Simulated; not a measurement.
# SrH2O2 (model structure): what the settings do to the optical spectrum

Settings are changed, step by step, from a base run on SrH2O2 (model structure). The structure is a model built here, which may or may not match a known phase.

Program: an electronic-structure code. Level of theory: DFT, PBE, plane-wave PAW, default files, scalar-relativistic, independent-particle optical response without local fields. Results are calculated unless marked as measured.

**1. Starting point**

The cell holds 5 atoms: 1 Sr, 2 O and 2 H. Its edges and angles: a = 4.048 Å, b = 4.048 Å, c = 29.838 Å, α = 90.0°, β = 90.0°, γ = 60.0°. All Ca replaced by Sr in a single layer of CaH2O2. Vacuum lies along c. The height across the vacuum is the one that the program set for its solve, not the one typed.

**2. Relaxation**

Spectra hang on bond lengths, so the cell is first brought to its minimum.

This step: DFT, PBE, plane-wave PAW, default files, scalar-relativistic, relaxation.

The input, input.yaml:

```yaml
crystal:
  lattice:
    - [4.04795276, 0.0, 0.0]
    - [2.02397638, 3.50562993, 0.0]
    - [0.0, 0.0, 18.88545421]
  atoms:
    - { symbol: Sr, position: [0.66666667, 0.66666667, 0.53381324] }
    - { symbol: O, position: [0.0, 0.0, 0.47417541] }
    - { symbol: O, position: [0.33333333, 0.33333333, 0.57992418] }
    - { symbol: H, position: [0.0, 0.0, 0.42007582] }
    - { symbol: H, position: [0.33333333, 0.33333333, 0.52540945] }
  periodic: [true, true, false]
kpoints:
  mp_grid: { grid: [8, 8, 1] }
scf:
  occupations: { method: fermi_dirac, width: 0.05 }
hamiltonian:
  xc: pbe
  pseudopotentials: { kind: paw }
output:
  forces: true
  stress: true
relax:
  f_tol: 0.02
  max_steps: 50
  cell: {}
```

The run is started by

```
> dft run input.yaml --threads 4 --pin off --max-ram 8192MiB --backend cpu --events-out ev --progress --plain --runs-dir out
```

Numbers of over 12 decimals in the logs are rounded to 6 here.

Log:

```text
[...]
cell:  # Å, volume = 447.6634 Å³
    - [4.162252, 0, 0]
    - [2.081126, 3.604616, 0]
    - [0, 0, 29.837618]
  atoms:
    - { symbol: Sr, position: [0.666667, 0.666667, 0.340929] }
    - { symbol: O, position: [-6.282276529180816e-17, -2.1464311915574535e-17, 0.300191] }
    - { symbol: O, position: [0.333333, 0.333333, 0.363744] }
    - { symbol: H, position: [-6.043126928723271e-17, -2.1464311915574532e-17, 0.267703] }
    - { symbol: H, position: [0.333333, 0.333333, 0.330925] }
[key lines of the parts left out:]
SCF converged after 7 iterations
Free energy (F): -4714.252995 eV
Fermi energy:    -3.553287 eV
P = ½ c Tr σ = 0.0359 N/m
```

It took 12 s on 4 threads of Intel Xeon Platinum 8488C (Sapphire Rapids), shared host; peak memory 0.64 GiB.

With the open boundary the program solves in a cell lengthened to 29.8 Å along the normal; volumes below are of that cell.

The steps of the relaxation:

```tsv
step	energy less that of the first step (eV)	largest force component (eV/Å)	volume (Å³)
1	0.0000	2.5193	423.41
2	-0.1109	0.8081	436.39
3	-0.1637	0.2538	446.17
4	-0.1878	0.1147	441.48
5	-0.1890	0.0671	443.20
6	-0.1887	0.0015	445.31
7*	-0.2034	0.0032	445.31
8	-0.2028	0.0073	447.66
9*	-0.2040	0.0071	447.66
```

Relaxation steps marked * repeat the geometry before them on a plane-wave basis chosen anew for their cell, so energy and pressure can jump there.

The run keeps the 6 symmetry operations that it works with, so distortions that break them were not tested.

```tsv
cell as run	before	after	change
a (Å)	4.048	4.162	+2.8 %
b (Å)	4.048	4.162	+2.8 %
```

The atoms that moved most (Å, along periodic axes as changes of fractional coordinates times the final cell, across vacuum about the mean position):

```tsv
atom	dx	dy	dz	length
O3	0.000	0.000	-0.099	0.099
Sr1	0.000	0.000	0.091	0.091
H4	0.000	0.000	0.054	0.054
H5	0.000	0.000	-0.049	0.049
```

The relaxation ends with a largest force component of 0.0071 eV/Å.

**3. Spectrum**

The spectrum is a sum over vertical transitions between filled and empty bands at the fixed density, so many empty bands are needed.

This step: DFT, PBE, plane-wave PAW, default files, scalar-relativistic, independent-particle optical response without local fields.

The input, input.yaml:

```yaml
crystal:
  lattice:
    - [4.1622521887, 0.0, 0.0]
    - [2.0811260943, 3.6046161323, 0.0]
    - [0.0, 0.0, 29.8376177666]
  atoms:
    - { symbol: Sr, position: [0.6666666667, 0.6666666667, 0.3409292554] }
    - { symbol: O, position: [0.0, 0.0, 0.3001909924] }
    - { symbol: O, position: [0.3333333333, 0.3333333333, 0.3637442862] }
    - { symbol: H, position: [0.0, 0.0, 0.267702543] }
    - { symbol: H, position: [0.3333333333, 0.3333333333, 0.3309246691] }
  periodic: [true, true, false]
kpoints:
  mp_grid: { grid: [7, 7, 1] }
scf:
  occupations: { method: fixed }
hamiltonian:
  xc: pbe
  pseudopotentials: { kind: paw }
output:
  optics:
    e_range: [0, 10]
    de: 0.05
    sigma: 0.05
    nscf_kmesh: { grid: [12, 12, 1] }
    bands: { spectra_wanted_up_to: 10 }
```

Log:

```text
[...]
Crystal: 5 atoms, lattice volume = 447.663 Å³
Basis set: ecut = 420 eV, 8637 PW (Γ)
Bands: 17, of which v1, the nominal top of the filled ones, is band 12 counted from 1 (11 counted from 0)
[...]
k-points: 8 of 49 (time reversal used)
[...]
SCF 1 converged in 11 iterations: F = -4714.253073 eV  dr2 = 3.48e-13
[...]
SCF converged after 11 iterations
Free energy (F): -4714.253073 eV
[...]
Fermi energy:    -5.380144 eV
[...]
(head of the table of spectra)
# eps_inf(xx yy zz) = 1.273946 1.273946 1.227043
# eps_inf_bands = all
# eps_inf_summed_bands(xx yy zz) = 1.233407 1.233407 1.181322
# eps_inf_completed(xx yy zz) = 1.273946 1.273946 1.227043
# k_sum = mesh_cells
# eps2_relative_error = 0.0007
# eps_inf_relative_error = 0.0073
# f_sum_n_eff(xx yy zz) = 10.784682 10.784682 11.574045 of n_electrons = 24.000000
# f_sum_n_eff_momentum_only(xx yy zz) = 12.266212 12.266212 13.054521
# n_bands = 43
# n_bands_set_by = photon_energy
# valid_up_to_ev = 12.822335
# evaluated_top_ev = 48.900000
# all_electron_strengths = true
# band_completion = completed
# lanczos_steps = 11
# wanted_up_to_ev = 10.000000
# change_inside_cells = 0.0009 (estimated)
```

Wall time 19 s (4 threads); peak memory 1.2 GiB; 70 s of CPU time.

This step gave:

- static polarisability along x: 0.6505 Å
- onset (0.5 % absorbance, or the direct gap if higher): 3.569 eV
- strongest absorbance peak: 7.981 eV
- peak absorbance: 6.056 %
- least direct gap on the mesh: 3.569 eV
- bands summed: 43
- spectra valid up to: 12.82 eV
- program's estimate of the k-sum error in Im epsilon: 0.07 %
- electrons in the f-sum: 10.78

The absorbance of the free sheet, E ∥ x or y has structure finer than the step of the table below, so its rows give means over 0.25 eV, whole bins alone (the curve runs from 0 to 10 eV). Peaks (eV: height): 6.900: 3.34, 7.350: 3.74, 8.000: 5.98, 8.350: 5.04, 9.200: 5.55.

Absorbance of the free sheet, E ∥ x or y against photon energy; means over each step:

```tsv
photon energy (eV)	absorbance of the free sheet, E ∥ x or y (%)
3.25	0
3.50	0.284
3.75	1.09
4.00	0.936
4.25	0.802
4.50	0.698
4.75	0.701
5.00	0.907
5.25	0.911
5.50	0.902
5.75	0.880
6.00	1.03
6.25	1.18
6.50	1.40
6.75	2.57
7.00	2.87
7.25	3.05
7.50	3.14
7.75	5.18
8.00	5.32
8.25	4.65
8.50	3.81
8.75	3.29
9.00	4.56
9.25	4.71
9.50	4.17
9.75	3.74
```

**4. Line width, 0.2 eV**

The broadening is typed; it stands in for lifetimes and for the finite mesh, and it sets peak heights.

input.yaml, as its differences from that of step 3:

```diff
@@ -23,3 +23,3 @@
     de: 0.05
-    sigma: 0.05
+    sigma: 0.2
     nscf_kmesh: { grid: [12, 12, 1] }
```

Log:

```text
[...]
Crystal: 5 atoms, lattice volume = 447.663 Å³
Basis set: ecut = 420 eV, 8637 PW (Γ)
Bands: 17, of which v1, the nominal top of the filled ones, is band 12 counted from 1 (11 counted from 0)
[...]
k-points: 8 of 49 (time reversal used)
[...]
SCF 1 converged in 11 iterations: F = -4714.253073 eV  dr2 = 3.48e-13
[...]
SCF converged after 11 iterations
Free energy (F): -4714.253073 eV
[...]
Fermi energy:    -5.380144 eV
[...]
(head of the table of spectra)
# eps_inf(xx yy zz) = 1.274069 1.274069 1.226983
# eps_inf_bands = all
# eps_inf_summed_bands(xx yy zz) = 1.235702 1.235702 1.185421
# eps_inf_completed(xx yy zz) = 1.274069 1.274069 1.226983
# k_sum = mesh_cells
# eps2_relative_error = 0.0004
# eps_inf_relative_error = 0.0078
# f_sum_n_eff(xx yy zz) = 11.026041 11.026041 11.986728 of n_electrons = 24.000000
# f_sum_n_eff_momentum_only(xx yy zz) = 12.495092 12.495092 13.461778
# n_bands = 46
# n_bands_set_by = photon_energy
# valid_up_to_ev = 13.080413
# evaluated_top_ev = 49.950000
# all_electron_strengths = true
# band_completion = completed
# lanczos_steps = 10
# wanted_up_to_ev = 10.000000
# change_inside_cells = 0.0008 (estimated)
```

Run time: 19 s. Hardware: 4 threads; peak memory 1.3 GiB.

This step gave:

- static polarisability along x: 0.6508 Å
- strongest absorbance peak: 7.905 eV
- peak absorbance: 5.358 %
- bands summed: 46
- spectra valid up to: 13.08 eV
- program's estimate of the k-sum error in Im epsilon: 0.04 %
- electrons in the f-sum: 11.03

The absorbance of the free sheet has structure finer than the step of the table below, so its rows give means over 0.25 eV, whole bins alone (the curve runs from 0 to 10 eV). Peaks (eV: height): base run 6.900: 3.34, 7.350: 3.74, 8.000: 5.98, 8.350: 5.04, 9.200: 5.55; line width, 0.2 eV 7.900: 5.36, 9.150: 4.79.

The runs together. Table of absorbance of the free sheet by photon energy; means over each step:

```tsv
photon energy (eV)	base run (%)	line width, 0.2 eV (%)
3.00	0	1.9e-4
3.25	0	0.0268
3.50	0.284	0.378
3.75	1.09	0.930
4.00	0.936	0.940
4.25	0.802	0.810
4.50	0.698	0.712
4.75	0.701	0.738
5.00	0.907	0.873
5.25	0.911	0.909
5.50	0.902	0.901
5.75	0.880	0.911
6.00	1.03	1.02
6.25	1.18	1.19
6.50	1.40	1.56
6.75	2.57	2.43
7.00	2.87	2.84
7.25	3.05	3.03
7.50	3.14	3.53
7.75	5.18	4.84
8.00	5.32	5.17
8.25	4.65	4.62
8.50	3.81	3.90
8.75	3.29	3.58
9.00	4.56	4.42
9.25	4.71	4.60
9.50	4.17	4.12
9.75	3.74	3.82
```

The static polarisability hardly moves (0.6505 to 0.6508 Å), the least direct gap stays at 3.57 eV, the onset stays at 3.57 eV and the strongest peak goes from 7.98 to 7.90 eV, at about the same cost.

**5. Results**

```
static polarisability along x                         : 0.650 Å
onset (0.5 % absorbance, or the direct gap if higher) : 3.57 eV
strongest absorbance peak                             : 7.98 eV
peak absorbance                                       : 6.06 %
```

What this shows: The static polarisability changes by under 1 % in “line width, 0.2 eV”. In the base run the highest peak of the absorbance is 6.1 % of normally incident light, at 7.98 eV (E ∥ x, up to 10 eV). Excitons and phonon-assisted transitions are missing, and so are local fields; PBE gaps are as a rule too small, which pulls the onset down and the polarisability up. In the base run ε includes the program's bounded estimate of what the bands above those summed add. In the base run the cell is 29.8 Å high, and the in-plane polarisability is (ε − 1) times that height over 4π; a run in another cell uses its own height.

[Logs are printed without paths, hosts, clocks, repeated set-up lines and the standing remarks that a program may print on its own settings, such as how far it seeks lower states.]

[Hosts, paths, dates, database ids (printed as entryN), source tags and the programs' standing remarks are cut or masked in the printed files.]
